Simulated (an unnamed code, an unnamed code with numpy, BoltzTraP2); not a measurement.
# Carriers in SrGaSnH, part 2 of 2

Aim: where do the bands of SrGaSnH have their extrema, how heavy are electrons and holes, and what Seebeck coefficient follows?

unnamed code; DFT LDA, scalar-relativistic, plane waves, PAW.

So far. Step 6 (Band mesh and path): On this path the gap is indirect, 0.48 eV, with the valence top at A and the conduction bottom at K. The least direct gap is 0.69 eV. Step 9 (Curvature at the band edges): The refined gap is 0.463 eV, 13 meV under the value on the ground-state mesh, which misses an extremum.

## Step 10: Boltzmann transport at constant relaxation time

The bands are interpolated by star functions and summed on a fine mesh. With rigid bands and one relaxation time τ, the Seebeck coefficient is free of τ and the conductivities scale with it.

This step: DFT LDA, scalar-relativistic, plane waves, PAW (unnamed code with numpy post-processing).

Numbers from this step:

| Quantity | Value |
| --- | --- |
| hole density-of-states mass at 300 K | 0.327 m_e, all valleys |
| electron density-of-states mass at 300 K | 1.62 m_e, all valleys; rough where light |
| gap used | 0.4629 eV |

Rigid bands, constant relaxation time; rows that the mesh does not resolve are left out; y agrees with x. Transport, by row, the first 40 of 46 rows:

```tsv
T (K)	doping (cm^-3, + holes)	mu - E_VBM (eV)	S x (uV/K)	S z (uV/K)	sigma/tau x (1/(Ω m s))	sigma/tau z (1/(Ω m s))	kappa_e/tau x (W/(m K s))	kappa_e/tau z (W/(m K s))	S² sigma/tau x (W/(m K² s))	S² sigma/tau z (W/(m K² s))	R_H, B along z (cm³/C)	Lorenz number (1e-8 V²/K²)	conductivity mass (m_e)	minority/majority carriers	mean S with tau ~ 1/DOS (uV/K)
300	-1.00e21	0.6869	-38.8	-47.6	1.26e20	4.82e19	8.92e14	3.40e14	1.89e11	1.09e11	-0.00296	2.37	0.282	1.40e-14	-24.7
300	-3.00e20	0.5534	-92.6	-108.4	4.33e19	1.32e19	2.59e14	8.29e13	3.72e11	1.55e11	-0.0092	2.01	0.254	7.90e-12	-76.3
300	-3.00e19	0.4533	-268	-289.3	4.66e18	1.19e18	2.35e13	6.72e12	3.34e11	9.99e10	-0.0941	1.71	0.241	3.80e-9	-233.5
300	-1.00e19	0.4219	-360.3	-382.2	1.56e18	3.94e17	7.80e12	2.21e12	2.03e11	5.76e10	-0.284	1.69	0.24	3.80e-8	-321.7
300	-3.00e18	0.3897	-463.2	-485.3	4.71e17	1.18e17	2.34e12	6.59e11	1.01e11	2.77e10	-0.949	1.68	0.24	4.40e-7	-422.9
300	-1.00e18	0.361	-557.6	-579.8	1.57e17	3.92e16	7.80e11	2.20e11	4.88e10	1.32e10	-2.85	1.68	0.239	4.00e-6	-516.8
300	-1.00e17	0.3014	-755	-777.1	1.57e16	3.92e15	8.66e10	2.42e10	8.96e9	2.37e9	-28.4	1.86	0.239	4.10e-4	-705
300	1.00e17	0.0994	553.7	544.6	1.80e16	4.74e15	1.17e11	3.21e10	5.52e9	1.41e9	67.3	2.18	0.208	4.00e-4	475.2
300	1.00e18	0.0384	358.7	350.2	1.78e17	4.66e16	1.09e12	3.01e11	2.29e10	5.71e9	6.74	2.06	0.21	3.80e-6	279.3
300	3.00e18	0.007	269.5	262.5	5.24e17	1.35e17	3.26e12	8.97e11	3.81e10	9.32e9	2.24	2.09	0.214	3.80e-7	190.1
300	3.00e19	-0.083	120.9	127	4.41e18	1.10e18	3.04e13	8.02e12	6.44e10	1.77e10	0.214	2.31	0.256	1.20e-9	52
300	1.00e20	-0.162	78.6	83.9	1.24e19	3.30e18	8.91e13	2.37e13	7.64e10	2.32e10	0.0628	2.4	0.302	1.60e-11	25.4
300	3.00e20	-0.2714	51.3	55.6	3.20e19	9.04e18	2.27e14	6.50e13	8.43e10	2.79e10	0.0219	2.37	0.347	8.00e-14	22
300	1.00e21	-0.4713	25.9	29.7	8.60e19	2.69e19	6.25e14	1.96e14	5.78e10	2.38e10	0.00645	2.43	0.425	1.00e-17	3.9
600	-1.00e21	0.6785	-74.6	-91.7	1.23e20	4.82e19	1.53e15	6.36e14	6.82e11	4.06e11	-0.00302	2.1	0.288	3.70e-8	-50.4
600	-3.00e20	0.5339	-153	-173.9	4.10e19	1.37e19	4.39e14	1.61e14	9.61e11	4.14e11	-0.0095	1.81	0.265	2.00e-6	-128.8
600	-1.00e20	0.4532	-240.8	-263.6	1.42e19	4.42e18	1.41e14	4.95e13	8.21e11	3.07e11	-0.0283	1.68	0.258	2.90e-5	-213.8
600	-3.00e19	0.3828	-341.7	-365.3	4.31e18	1.31e18	4.28e13	1.48e13	5.03e11	1.75e11	-0.0942	1.68	0.256	3.80e-4	-310.4
600	-1.00e19	0.3238	-431.7	-456	1.45e18	4.37e17	1.82e13	5.99e12	2.70e11	9.09e10	-0.278	2.12	0.254	0.0036	-379.1
600	-3.00e18	0.2625	-493.6	-522.1	4.66e17	1.40e17	1.85e13	5.37e12	1.14e11	3.80e10	-0.773	6.58	-	0.037	-276.6
600	-1.00e18	0.2164	-397.4	-440.8	2.26e17	6.61e16	3.12e13	8.86e12	3.56e10	1.28e10	-0.738	23	-	0.22	80.1
600	-1.00e17	0.1816	-122.1	-176.2	1.73e17	4.88e16	3.96e13	1.15e13	2.58e9	1.52e9	1.2	38.3	-	0.85	286.5
600	1.00e17	0.173	-36.5	-88.8	1.73e17	4.81e16	3.97e13	1.17e13	2.30e8	3.79e8	1.85	38.6	-	0.85	310.8
600	1.00e18	0.1378	245.3	217.9	2.21e17	5.92e16	3.19e13	9.75e12	1.33e10	2.81e9	3.16	24.5	-	0.22	335.7
600	3.00e18	0.0907	348.8	347.3	4.53e17	1.18e17	1.99e13	6.05e12	5.51e10	1.43e10	1.97	7.45	-	0.036	288.1
600	1.00e19	0.0257	293.6	300.1	1.38e18	3.59e17	2.25e13	6.49e12	1.19e11	3.24e10	0.659	2.75	0.272	0.0032	199.6
600	3.00e19	-0.0425	217.3	226.1	3.91e18	1.03e18	5.38e13	1.51e13	1.85e11	5.24e10	0.219	2.31	0.287	2.90e-4	124
600	1.00e20	-0.1365	146.6	155.4	1.17e19	3.19e18	1.59e14	4.49e13	2.52e11	7.71e10	0.065	2.27	0.317	1.40e-5	66.2
600	3.00e20	-0.2566	95.6	103.4	3.11e19	8.94e18	4.17e14	1.23e14	2.84e11	9.55e10	0.022	2.24	0.356	4.60e-7	39.7
600	1.00e21	-0.461	53.2	60.2	8.43e19	2.66e19	1.18e15	3.85e14	2.39e11	9.63e10	0.00666	2.35	0.433	2.60e-9	11.1
900	-1.00e21	0.6624	-105.6	-128.7	1.17e20	4.81e19	1.99e15	9.05e14	1.31e12	7.96e11	-0.00312	1.92	0.3	8.80e-6	-74.1
900	-3.00e20	0.4999	-193.4	-218.3	3.86e19	1.40e19	5.89e14	2.45e14	1.45e12	6.67e11	-0.00984	1.73	0.278	2.40e-4	-162.6
900	-1.00e20	0.3947	-281.5	-307.6	1.33e19	4.61e18	2.18e14	8.58e13	1.06e12	4.36e11	-0.0289	1.86	0.271	0.0027	-242.4
900	-3.00e19	0.2966	-357.3	-387.8	4.26e18	1.44e18	1.55e14	5.19e13	5.45e11	2.17e11	-0.0837	4.02	-	0.031	-246.7
900	-1.00e19	0.2241	-317.9	-364.4	1.97e18	6.47e17	2.36e14	7.36e13	1.99e11	8.60e10	-0.106	13.2	-	0.2	-40.5
900	-3.00e18	0.1814	-180.1	-240.6	1.48e18	4.67e17	2.98e14	9.48e13	4.80e10	2.70e10	0.0161	22.4	-	0.59	117
900	-1.00e18	0.1674	-115.4	-177.6	1.42e18	4.40e17	3.08e14	9.96e13	1.89e10	1.39e10	0.0874	24.3	-	0.83	153.9
900	-1.00e17	0.161	-84.1	-146.1	1.41e18	4.32e17	3.11e14	1.01e14	9.95e9	9.21e9	0.122	24.8	-	0.98	167.7
900	1.00e17	0.1595	-77.1	-138.9	1.40e18	4.30e17	3.11e14	1.01e14	8.34e9	8.30e9	0.13	24.8	-	0.98	170.5
900	1.00e18	0.1531	-45.2	-106	1.40e18	4.26e17	3.11e14	1.02e14	2.87e9	4.79e9	0.165	24.9	-	0.83	182
```

Mean of the diagonal. Seebeck coefficient against p-type doping:

```tsv
p-type doping (cm^-3)	300 K (μV/K)	600 K (μV/K)	900 K (μV/K)
1.0e17	551	-53.9	-97.7
1.0e18	356	236	-65.5
3.0e18	267	348	4.6
1.0e19	-	296	175
3.0e19	123	220	254
1.0e20	80.4	150	202
3.0e20	52.7	98.2	139
1.0e21	27.2	55.5	84.5
```

Table of density of states by energy, zero at the valence-band maximum; read off at these points:

```tsv
energy (eV)	density of states (states/eV/cell)
-1.50	2.36
-1.40	2.39
-1.30	2.52
-1.20	2.74
-1.10	2.80
-1.02	3.22
-1.00	3.17
-0.90	1.47
-0.80	1.15
-0.70	0.845
-0.60	0.533
-0.50	0.48
-0.40	0.307
-0.30	0.174
-0.20	0.139
-0.10	0.064
0.00	0.002
0.10	0
0.20	0
0.30	0
0.40	0
0.50	0.28
0.60	0.371
0.70	0.519
0.80	0.649
0.90	0.822
1.00	0.989
1.10	1.15
1.20	1.40
1.30	1.83
1.40	2.56
1.50	2.90
1.60	2.45
1.70	2.18
1.80	1.88
1.90	1.77
```

The hot, lightly doped rows show conduction by both carriers. Its onset is set by the gap, which a semilocal level does not get right.

Settings: bands on 18×18×12 points, 2235 star functions (5 a point), sums on 90×90×70; no shift of the gap.

The thermal density-of-states mass of electrons, 1.6 mₑ, differs from 0.98 mₑ from the curvature and the valley count: further valleys within a few kT add their states.

## Step 11: BoltzTraP2

A public code on the same bands checks the own sums.

This step: DFT LDA, scalar-relativistic, plane waves, PAW; rigid bands, constant relaxation time (BoltzTraP2 26.3.1).

Run with:

```sh
$ btp2 -vv -n 2 interpolate -m 3 -e -0.1 -E 0.1 boltztrap.boltztrap
$ btp2 -vv -n 2 integrate interpolation.bt2 200:900:200
```

Run time: 3.9 s. Hardware: 2 threads of Intel Xeon 6975P-C (Granite Rapids), shared host; peak memory 0.73 GiB.

Resolved: 1.6 or more steps of the interpolation mesh to the thermal or Fermi wavevector, and some 400 points in the thermal shell; interpolated between the rows of .condtens and .halltens to the stated doping; y agrees with x. Transport, by row, the first 40 of 48 rows:

```tsv
T (K)	doping (cm^-3, + holes)	mu - E_VBM (eV)	S x (uV/K)	S z (uV/K)	sigma/tau x (1/(Ω m s))	sigma/tau z (1/(Ω m s))	kappa_e/tau x (W/(m K s))	kappa_e/tau z (W/(m K s))	R_H xyz, B along z (cm³/C)	resolved by the mesh
200	-1.00e21	0.6929	-75.2	-25.2	1.08e20	5.77e19	5.76e14	2.26e14	-0.00359	no
200	-3.00e20	0.5568	-45.4	-62.8	6.34e19	1.43e19	1.54e14	5.46e13	-0.00544	no
200	-1.00e20	0.5058	-220.9	-162.5	1.40e19	4.33e18	2.89e13	1.50e13	-0.0323	no
200	-3.00e19	0.4696	-349.8	-268.5	2.36e18	9.72e17	9.37e12	4.22e12	-0.278	no
200	-1.00e19	0.4459	-444.7	-350.1	6.65e17	3.03e17	3.16e12	1.56e12	-1.12	no
200	-1.00e18	0.404	-643.5	-535.4	6.14e16	3.02e16	3.11e11	1.69e11	-12.9	no
200	1.00e18	0.0169	444.9	231.4	8.82e16	5.32e16	1.64e11	2.90e11	12.9	no
200	1.00e19	-0.0466	156.6	128.7	2.17e18	4.31e17	4.61e12	2.12e12	0.541	no
200	3.00e19	-0.088	38.3	87.9	5.28e18	1.12e18	1.85e13	4.67e12	0.208	no
200	1.00e20	-0.1687	85.2	65.6	1.12e19	3.50e18	5.72e13	1.50e13	0.0567	no
200	3.00e20	-0.2734	45.5	22.9	3.29e19	8.60e18	1.65e14	4.66e13	0.0234	no
200	1.00e21	-0.4727	18.9	16.9	8.70e19	2.40e19	3.65e14	1.45e14	0.00568	no
400	-1.00e21	0.6867	-79.8	-59.6	1.20e20	5.09e19	1.09e15	4.19e14	-0.00313	no
400	-3.00e20	0.5486	-95.9	-128.6	4.69e19	1.34e19	2.91e14	1.12e14	-0.00806	no
400	-1.00e20	0.4843	-213.9	-218.2	1.55e19	4.39e18	6.63e13	3.12e13	-0.0259	no
400	-3.00e19	0.4325	-331.9	-323.5	4.17e18	1.25e18	1.71e13	8.65e12	-0.104	no
400	-1.00e19	0.3916	-431	-418.5	1.33e18	4.07e17	5.48e12	2.84e12	-0.335	no
400	-1.00e18	0.3109	-629.4	-614.9	1.31e17	4.03e16	7.08e11	3.29e11	-3.45	no
400	1.00e18	0.0732	432.4	395.9	1.48e17	4.17e16	1.10e12	4.75e11	7.12	no
400	1.00e19	-0.0168	226.5	229.4	1.59e18	3.82e17	1.16e13	3.76e12	0.65	no
400	3.00e19	-0.0714	142.5	164.8	4.30e18	1.06e18	4.12e13	1.02e13	0.217	no
400	1.00e20	-0.1558	115.2	110.9	1.17e19	3.29e18	1.16e14	3.11e13	0.0587	no
400	3.00e20	-0.2676	67.8	73.3	3.33e19	9.00e18	2.95e14	8.73e13	0.0232	no
400	1.00e21	-0.4685	36.5	39.3	8.26e19	2.64e19	8.27e14	2.67e14	0.00619	no
600	-1.00e21	0.6792	-87.6	-89.9	1.21e20	4.88e19	1.48e15	6.33e14	-0.00305	no
600	-3.00e20	0.5338	-143.8	-173.2	4.16e19	1.37e19	4.56e14	1.64e14	-0.00926	no
600	-1.00e20	0.4536	-241.1	-262.3	1.44e19	4.47e18	1.25e14	4.99e13	-0.0274	no
600	-3.00e19	0.383	-348.9	-365	4.26e18	1.32e18	3.57e13	1.47e13	-0.0949	no
600	-1.00e19	0.3239	-441	-455.9	1.42e18	4.39e17	1.57e13	5.96e12	-0.285	no
600	-1.00e18	0.2168	-401.1	-439.8	2.21e17	6.68e16	3.11e13	8.86e12	-0.744	no
600	1.00e18	0.1385	246.4	211.5	2.18e17	5.95e16	3.18e13	9.81e12	3.13	no
600	1.00e19	0.0263	293.9	300.1	1.38e18	3.56e17	2.23e13	6.58e12	0.653	no
600	3.00e19	-0.0421	215.1	227.1	3.91e18	1.02e18	5.62e13	1.51e13	0.216	no
600	1.00e20	-0.1367	151.7	156.1	1.17e19	3.21e18	1.60e14	4.51e13	0.0623	no
600	3.00e20	-0.2566	94.7	104.1	3.21e19	8.99e18	4.09e14	1.24e14	0.0225	no
600	1.00e21	-0.4609	54.7	59.6	8.26e19	2.65e19	1.22e15	3.89e14	0.00639	no
800	-1.00e21	0.669	-101.5	-116.8	1.19e20	4.83e19	1.79e15	8.22e14	-0.00309	no
800	-3.00e20	0.5127	-178.7	-204.9	3.94e19	1.39e19	5.61e14	2.18e14	-0.00972	no
800	-1.00e20	0.4159	-269.9	-294.8	1.36e19	4.57e18	1.80e14	7.11e13	-0.0285	no
800	-3.00e19	0.3261	-364.8	-389.4	4.17e18	1.38e18	8.24e13	2.96e13	-0.0915	no
```

## Step 12: What came out

| Property | Result |
| --- | --- |
| gap | 0.463 eV, indirect |
| valence-band maximum | A |
| conduction-band minimum | k = (0, 0.43, -0.17) |
| electron masses (mₑ) | 0.0842, 0.486, 0.639 |
| electron valleys | 6 |
| hole masses along [100], from the top branch down (mₑ) | 0.172, 0.0307 |
| hole masses along [001], from the top branch down (mₑ) | 0.472, 0.472 |
| Seebeck coefficient at 300 K, n-type 1e19 cm⁻³ (x, y, z) | -360, -360, -382 µV/K |

What this shows: SrGaSnH has an indirect gap of 0.46 eV at this level, from A to k = (0, 0.43, -0.17), with conductivity masses of 0.19 mₑ (from the curvature) for electrons and 0.21 mₑ (thermal average) for holes. The conduction valley is strongly anisotropic: its heaviest mass is 7.6 times its lightest. A second conduction valley lies only 0.015 eV higher, about kT at 300 K or less and within the error of the functional, so it shares the electrons and the place of the minimum is not settled. The valence top is 2-fold degenerate, so holes have several branches whose masses depend on direction. At low doping and high temperature, carriers excited across this gap cut the Seebeck coefficient and raise the Lorenz number. Between 1e17 and 1e18 cm⁻³ the Seebeck coefficient of holes falls by 195 µV/K, the (k/e) ln 10 = 198 µV/K a decade of a non-degenerate gas. The order of the valleys is fragile: by their volume potentials in LDA the K valley drops below the k = (0, 0.43, -0.17) valley at a volume change of about -0.5 %. Semilocal functionals usually give gaps that are too small, and light masses that are too light along with them. Spin–orbit coupling is left out, which can shift and split bands of the heavier elements.

[Launcher and loader lines and one remark on files are left out of these logs.]

[Logs are printed without paths, hosts, clocks, repeated set-up lines and the standing remarks that a program may print on its own settings, such as how far it seeks lower states.]

[Hosts, paths, dates, database ids (printed as entryN), source tags and the programs' standing remarks are cut or masked in the printed files.]
